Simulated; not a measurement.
# One crystal, many levels of theory: SiC (P6_3mc), part 2 of 2

Wanted: a ladder of band gaps for SiC (P6_3mc), from density functionals to G0W0.

Density functionals, hybrids and G0W0, plane waves, PAW. Known limits of the many-body steps: finite bands, screening cutoff and k mesh; no spin-orbit coupling in G0W0.

So far. Step 5 (PBE0 on the 6×6×2 mesh): Over mesh and listed points the gap is 3.869 eV, from k = Γ to k = (0.500, 0.000, 0.000). The least direct gap found is 5.108 eV, at k = (0.500, 0.000, 0.000). PBE0 against HSE06: 3.869 − 3.141 = +0.728 eV, with the same mesh, files and cutoff, and both edges at the same k points. Step 6 (DDH-PBE0 on the 6×6×2 mesh): Over mesh and listed points the gap is 3.144 eV, from k = Γ to k = (0.500, 0.000, 0.000). The least direct gap found is 4.333 eV, at k = (0.500, 0.000, 0.000).

In doubt: masses and optical values from hybrid runs of this build are listed as unsure (step 8), which bears on the screening that GW takes from such a start.

**7. G0W0@PBE, 6×6×2 mesh, 529 empty bands, screening to 200 eV**

G0W0 replaces the xc potential by a self-energy built once from the orbitals of the start. Levels are corrected in the window of bands that the input names, at points of the mesh.

This step: G0W0 on PBE, plane waves, PAW.

input.yaml reads:

```yaml
crystal:
  lattice:
    - [3.0756941497, 0.0, 0.0]
    - [-1.5378470748, 2.6636292679, 0.0]
    - [0.0, 0.0, 10.07064648]
  atoms:
    - { symbol: Si, position: [0.66666667, 0.33333333, 0.93784198] }
    - { symbol: Si, position: [0.33333333, 0.66666667, 0.43784198] }
    - { symbol: Si, position: [0.0, 0.0, 0.68789438] }
    - { symbol: Si, position: [0.0, 0.0, 0.18789438] }
    - { symbol: C, position: [0.66666667, 0.33333333, 0.74980259] }
    - { symbol: C, position: [0.33333333, 0.66666667, 0.24980259] }
    - { symbol: C, position: [0.0, 0.0, 0.50046005] }
    - { symbol: C, position: [0.0, 0.0, 0.00046005] }
kpoints:
  mp_grid: { grid: [6, 6, 2] }
hamiltonian:
  xc: pbe
scf:
  occupations: { method: fixed }
gw:
  n_empty_bands: 529
  ecut_chi: 200.0
  qp_bands: [v2, c2]
  qp_kpoints: band_edges
  screening: { model: contour_deformation }
```

Started as:

```console
$ dft run input.yaml --threads 3 --pin off --max-ram 92160MiB --backend cuda --events-out ev --progress --plain --runs-dir out --devices 1 --max-vram 13GiB
```

Numbers of over 12 decimals in the logs are rounded to 6 here.

What it wrote:

```text
GPUs: using 1 of 1 available (devices: 1).
[...]
GPU FFT provider: cuFFT
GPU libraries: cuBLAS 13.8.2, cuFFT 12.4.0, cuSOLVER 12.3.4
Crystal: 8 atoms, lattice volume = 82.504 Å³
Basis set: ecut = 420 eV, 1605 PW (Γ)
Bands: 24, of which v1, the nominal top of the filled ones, is band 16 counted from 1 (15 counted from 0)
Symmetry: 12 space group operations
[...]
k-points: 14 of 72
[...]
1    18     14.9083    -9.0650    -4.9833   -14.4648  0.8008    15.3262    15.3248  root
[...]
13    15      7.1385   -18.3251     2.5304   -14.9212  0.7765     6.2568     6.2651  root
    13    16      7.1385   -18.3251     2.5304   -14.9212  0.7765     6.2568     6.2651  root
    13    17     12.8315    -6.8414    -4.3827   -11.4568  0.8155    13.0645    13.0642  root
    13    18     12.8315    -6.8414    -4.3827   -11.4568  0.8155    13.0645    13.0642  root
[key lines of the parts left out:]
SCF converged after 6 iterations
Free energy (F): -3548.606253 eV
Fermi energy:    9.591641 eV
```

Wall time 61 s (1 × NVIDIA H100 80GB HBM3 (shared by 6 runs) with 3 threads of AMD EPYC 7R13 (Zen 3), shared host); peak memory 1.9 GiB.

This step gave:

* bands summed: 545
* RPA ε∞ on this mesh (eigenvalues): 6.934, 7.013, 7.013
* plane waves in the screening matrix: 527
* G0W0 gap over the corrected points: 3.136 eV
* k of the valence top: 0, 0, 0
* k of the conduction bottom: 0, -0.5, 0
* starting gap on the mesh: 2.224 eV
* Z at the valence top: 0.7883
* Z at the conduction bottom: 0.8147
* least direct G0W0 gap over the corrected points: 4.340 eV

Over 10 of 14 irreducible mesh points the G0W0 gap is 3.136 eV, from k = Γ to k = (0.000, -0.500, 0.000). The PBE gap of this run on the mesh is 2.224 eV. The two states that bound the G0W0 gap lie that far apart at the start, so the correction of the gap is 3.136 − 2.224 = +0.912 eV.

**8. G0W0@HSE06, 6×6×2 mesh, 246 empty bands, screening to 120 eV**

This step: G0W0 on HSE06, plane waves, PAW.

input.yaml, as its differences from that of step 7:

```diff
@@ -17,3 +17,3 @@
 hamiltonian:
-  xc: pbe
+  xc: hse06
 scf:
@@ -21,4 +21,4 @@
 gw:
-  n_empty_bands: 529
-  ecut_chi: 200.0
+  n_empty_bands: 246
+  ecut_chi: 120
   qp_bands: [v2, c2]
```

What it wrote:

```text
GPUs: using 1 of 1 available (devices: 1).
[...]
GPU FFT provider: cuFFT
GPU libraries: cuBLAS 13.8.2, cuFFT 12.4.0, cuSOLVER 12.3.4
Crystal: 8 atoms, lattice volume = 82.504 Å³
Basis set: ecut = 420 eV, 1605 PW (Γ)
Bands: 24, of which v1, the nominal top of the filled ones, is band 16 counted from 1 (15 counted from 0)
Symmetry: 12 space group operations
[...]
k-points: 14 of 72
[...]
1    17     15.5042    -8.8617    -4.5870   -13.7121  0.8230    15.7679    15.7675  root
     1    18     15.5042    -8.8617    -4.5870   -13.7121  0.8230    15.7679    15.7675  root
[...]
13    15      6.3183   -18.3747     2.5154   -15.7200  0.8021     6.1790     6.1791  root
    13    16      6.3183   -18.3747     2.5154   -15.7200  0.8021     6.1790     6.1791  root
    13    17     13.2010    -6.6404    -4.1320   -10.9420  0.8355    13.3708    13.3706  root
    13    18     13.2010    -6.6404    -4.1320   -10.9420  0.8355    13.3708    13.3706  root
[key lines of the parts left out:]
Free energy (F): -3551.156451 eV
Fermi energy:    8.990366 eV
```

Elapsed: 51 s, on 1 × NVIDIA H100 80GB HBM3 (shared by 6 runs) with 3 threads; peak memory 1.6 GiB.

Numbers from this step:

| Quantity | Value |
| --- | --- |
| bands summed | 262 |
| RPA ε∞ on this mesh (eigenvalues) | 5.720, 5.749, 5.749 |
| plane waves in the screening matrix | 251 |
| G0W0 gap over the corrected points | 3.399 eV |
| k of the valence top | 0, 0, 0 |
| k of the conduction bottom | 0, -0.5, 0 |
| starting gap on the mesh | 3.141 eV |
| Z at the valence top | 0.8127 |
| Z at the conduction bottom | 0.8351 |
| least direct G0W0 gap over the corrected points | 4.659 eV |

Over 10 of 14 irreducible mesh points the G0W0 gap is 3.399 eV, from k = Γ to k = (0.000, -0.500, 0.000). The HSE06 gap of this run on the mesh is 3.141 eV. The two states that bound the G0W0 gap lie that far apart at the start, so the correction of the gap is 3.399 − 3.141 = +0.258 eV. G0W0@HSE06 against G0W0@PBE with 262 bands (a further run, in the table below): 3.399 − 3.009 = +0.390 eV, with the same mesh, files and cutoffs, and both edges at the same k points.

**9. G0W0@LDA, 6×6×2 mesh, 246 empty bands, screening to 120 eV**

This step: G0W0 on LDA, plane waves, PAW.

input.yaml, as its differences from that of step 8:

```diff
@@ -17,3 +17,3 @@
 hamiltonian:
-  xc: hse06
+  xc: lda
 scf:
```

What it wrote:

```text
GPUs: using 1 of 1 available (devices: 1).
[...]
GPU FFT provider: cuFFT
GPU libraries: cuBLAS 13.8.2, cuFFT 12.4.0, cuSOLVER 12.3.4
Crystal: 8 atoms, lattice volume = 82.504 Å³
Basis set: ecut = 420 eV, 1605 PW (Γ)
Bands: 24, of which v1, the nominal top of the filled ones, is band 16 counted from 1 (15 counted from 0)
Symmetry: 12 space group operations
[...]
k-points: 14 of 72
[...]
7    18     11.9307    -7.4983    -4.1938   -12.2503  0.8133    12.4909    12.4889  root *
[...]
13    15      6.8936   -18.3136     2.6755   -15.1359  0.7765     6.3888     6.3914  root
    13    16      6.8936   -18.3136     2.6755   -15.1359  0.7765     6.3888     6.3914  root
    13    17     12.5052    -6.8762    -4.3285   -11.7939  0.8151    13.0968    13.0944  root
    13    18     12.5052    -6.8762    -4.3285   -11.7939  0.8151    13.0968    13.0944  root
[key lines of the parts left out:]
SCF converged after 6 iterations
Free energy (F): -3408.773486 eV
Fermi energy:    9.354749 eV
```

The job ended after 19 s (1 × NVIDIA H100 80GB HBM3 (shared by 6 runs) with 3 threads; peak memory 1.3 GiB).

Numbers from this step:

| Property | Result |
| --- | --- |
| bands summed | 262 |
| RPA ε∞ on this mesh (eigenvalues) | 7.054, 7.153, 7.153 |
| plane waves in the screening matrix | 251 |
| G0W0 gap over the corrected points | 3.006 eV |
| k of the valence top | 0, 0, 0 |
| k of the conduction bottom | 0, -0.5, 0 |
| starting gap on the mesh | 2.174 eV |
| Z at the valence top | 0.7887 |
| Z at the conduction bottom | 0.8141 |
| least direct G0W0 gap over the corrected points | 4.230 eV |

Over 10 of 14 irreducible mesh points the G0W0 gap is 3.006 eV, from k = Γ to k = (0.000, -0.500, 0.000). The LDA gap of this run on the mesh is 2.174 eV. The two states that bound the G0W0 gap lie that far apart at the start, so the correction of the gap is 3.006 − 2.174 = +0.832 eV. G0W0@LDA against G0W0@HSE06 with 262 bands: 3.006 − 3.399 = −0.393 eV, with the same mesh, files and cutoffs, and both edges at the same k points. The program's warnings for this run: eigensolver not converged.

**10. All levels together**

Each gap is the least one over the points named; times are wall times on shared hosts, not benchmarks. A G0W0 time includes the run's own self-consistent start. Runs with listed points see these and the mesh alone, so an edge that moves elsewhere is missed. Rows marked * are further runs, not shown as steps, whose inputs differ from the G0W0 step on the same start in the columns given; solver thresholds can differ too. Symmetry makes (0.500, 0.000, 0.000) and (0.000, -0.500, 0.000) one point.

```tsv
level	mesh	files, cutoff	bands summed, screening	points	gap (eV)	valence top	conduction bottom	least direct gap (eV)	time
LDA	12×12×2	soft_2 PAW, 420 eV	-	mesh and listed points	2.178	Γ	(0.500, 0.000, 0.000)	3.303	5.7 s
PBE	12×12×2	soft_2 PAW, 420 eV	-	mesh and path	2.227	Γ	(0.500, 0.000, 0.000)	3.350	8.6 s
HSE06	6×6×2	soft_2 PAW, 420 eV	-	mesh and listed points	3.141	Γ	(0.500, 0.000, 0.000)	4.377	18 s
PBE0	6×6×2	soft_2 PAW, 420 eV	-	mesh and listed points	3.869	Γ	(0.500, 0.000, 0.000)	5.108	17 s
DDH-PBE0	6×6×2	soft_2 PAW, 420 eV	-	mesh and listed points	3.144	Γ	(0.500, 0.000, 0.000)	4.333	45 s
G0W0@PBE*	6×6×2	soft_2 PAW, 420 eV	103, 60 eV	10 of 14 irreducible mesh points	2.756	Γ	(0.000, -0.500, 0.000)	4.026	12 s
G0W0@PBE*	6×6×2	soft_2 PAW, 420 eV	262, 120 eV	10 of 14 irreducible mesh points	3.009	Γ	(0.000, -0.500, 0.000)	4.234	31 s
G0W0@PBE	6×6×2	soft_2 PAW, 420 eV	545, 200 eV	10 of 14 irreducible mesh points	3.136	Γ	(0.000, -0.500, 0.000)	4.340	61 s
G0W0@HSE06	6×6×2	soft_2 PAW, 420 eV	262, 120 eV	10 of 14 irreducible mesh points	3.399	Γ	(0.000, -0.500, 0.000)	4.659	51 s
G0W0@LDA	6×6×2	soft_2 PAW, 420 eV	262, 120 eV	10 of 14 irreducible mesh points	3.006	Γ	(0.000, -0.500, 0.000)	4.230	19 s
```

Computed less measured, in eV, for the reports listed at the start; nothing is added to the computed values:

```tsv
row	computed (eV)	3.2 eV (quoted 2020)	3.26 eV (quoted 2023)	3.285 eV (quoted 2018)
LDA, gap	2.178	−1.022	−1.082	−1.107
PBE, gap	2.227	−0.973	−1.033	−1.058
HSE06, gap	3.141	−0.059	−0.119	−0.144
PBE0, gap	3.869	+0.669	+0.609	+0.584
DDH-PBE0, gap	3.144	−0.056	−0.116	−0.141
G0W0@PBE (545 bands, 6×6×2), gap	3.136	−0.064	−0.124	−0.149
G0W0@HSE06, gap	3.399	+0.199	+0.139	+0.114
G0W0@LDA, gap	3.006	−0.194	−0.254	−0.279
G0W0@PBE (545 bands, 6×6×2), least direct gap	4.340	+1.140	+1.080	+1.055
G0W0@HSE06, least direct gap	4.659	+1.459	+1.399	+1.374
G0W0@LDA, least direct gap	4.230	+1.030	+0.970	+0.945
```

**11. Summary of results**

```yaml
lda_over_mesh_and_listed_points: 2.178 eV
pbe_over_mesh_and_path: 2.227 eV
hse06_over_mesh_and_listed_points: 3.141 eV
pbe0_over_mesh_and_listed_points: 3.869 eV
ddh_pbe0_over_mesh_and_listed_points: 3.144 eV
g0w0_pbe_545_bands_6x6x2_over_10_of_14_irreducible_mesh_points: 3.136 eV
g0w0_hse06_over_10_of_14_irreducible_mesh_points: 3.399 eV
g0w0_lda_over_10_of_14_irreducible_mesh_points: 3.006 eV
known_limits: finite bands, screening cutoff and k mesh; no spin-orbit coupling in G0W0
```

The rows run from 2.178 eV (LDA) to 3.869 eV (PBE0). They differ in mesh, bands and screening cutoff of G0W0 and the points over which the gap was sought as well as in level, so only pairs that share these are like for like. PBE against LDA: 2.227 − 2.178 = +0.049 eV, with the same mesh, files and cutoff, and both edges at the same k points. PBE0 against HSE06: 3.869 − 3.141 = +0.728 eV, with the same mesh, files and cutoff, and both edges at the same k points. DDH-PBE0 against PBE0: 3.144 − 3.869 = −0.725 eV, with the same mesh, files and cutoff, and both edges at the same k points. G0W0@HSE06 against G0W0@PBE with 262 bands: 3.399 − 3.009 = +0.390 eV, with the same mesh, files and cutoffs, and both edges at the same k points. G0W0@LDA against G0W0@HSE06 with 262 bands: 3.006 − 3.399 = −0.393 eV, with the same mesh, files and cutoffs, and both edges at the same k points. The dielectric-dependent hybrid took 0.141 of exact exchange, against 0.25 in PBE0. G0W0@PBE (545 bands, 6×6×2) moves the gap of its own start on the mesh by 3.136 − 2.224 = +0.912 eV, between the same two levels. Both edges that PBE shows over mesh and path lie at k points where levels were corrected. Levels at other points were not corrected, so a lower G0W0 gap elsewhere in the zone is not ruled out. G0W0@HSE06 moves the gap of its own start on the mesh by 3.399 − 3.141 = +0.258 eV, between the same two levels. Both edges that HSE06 shows over mesh and listed points lie at k points where levels were corrected. Levels at other points were not corrected, so a lower G0W0 gap elsewhere in the zone is not ruled out. G0W0@LDA moves the gap of its own start on the mesh by 3.006 − 2.174 = +0.832 eV, between the same two levels. Both edges that LDA shows over mesh and listed points lie at k points where levels were corrected. Levels at other points were not corrected, so a lower G0W0 gap elsewhere in the zone is not ruled out. Against experiment, G0W0@PBE (545 bands, 6×6×2) at 3.136 eV lies −0.064 eV from 3.2 eV (quoted 2020), −0.124 eV from 3.26 eV (quoted 2023) and −0.149 eV from 3.285 eV (quoted 2018). The differences hold parts that these runs do not separate: finite bands, cutoffs and mesh, points of the zone that were not corrected, the start of G0W0, spin-orbit coupling missing from it, static nuclei, no electron-hole attraction, a cell that is not a measured one, and what each experiment reads as the gap. How much each gives is not known from the steps shown. For G0W0@PBE: from 103 bands and 60 eV to 545 bands and 200 eV the gap moves by 3.136 − 2.756 = +0.380 eV (rung by rung 2.756, 3.009, 3.136 eV); bands and screening cutoff rise together, so their parts are not told apart. A line in one over the bands through the two highest rungs gives 3.136 + (3.136 − 3.009) × 262 / (545 − 262) = 3.254 eV, and through the pair below 3.009 + (3.009 − 2.756) × 103 / (262 − 103) = 3.173 eV. The two differ by 0.081 eV, not under the 0.030 eV asked, so the law does not hold well over these rungs and the limit is not known. The other G0W0 rows are shown at one basis each (262 bands), so their distance from the limit is not known here. For G0W0@LDA: the program's warnings for this run: eigensolver not converged. The G0W0 runs are scalar-relativistic. No pair of G0W0 runs that differ in the mesh alone is shown (6×6×2 is a supercell whose nearest images lie 18 Å apart), so the error from the mesh is not known here. G0W0@PBE runs of this series with other atomic data on the same mesh, not shown as steps, give 3.017 eV (hard PAW, 820 eV, 262 bands, screening to 120 eV; the table's row with the same empty bands and screening cutoff has 3.009 eV); where bands and cutoffs differ too, the part of the files is not isolated.

[Paths, hosts, dates, memory and timing lines, banners, echoed tables and standing remarks are left out of the program output.]

[Logs are printed without paths, hosts, clocks, repeated set-up lines and the standing remarks that a program may print on its own settings, such as how far it seeks lower states.]

[Runs of the session that timed out or met a known fault of the program may be left out.]

[Cells called generated may have been cut or substituted from an entry of the Crystallography Open Database or the Materials Project.]

[Hosts, paths, dates, database ids (printed as entryN), source tags and the programs' standing remarks are cut or masked in the printed files.]

[Where an RPA ε∞ is given, it is that of the G0W0 mesh and is not shown converged in it. Names of k-points follow the symmetry that the program found, which can be lower than the space group named. Band edges on a path are those of the sampled points; other points can move an edge, and change direct to indirect where valleys lie close.]

[Hybrid gaps are those of their k-mesh and are not shown converged in it.]
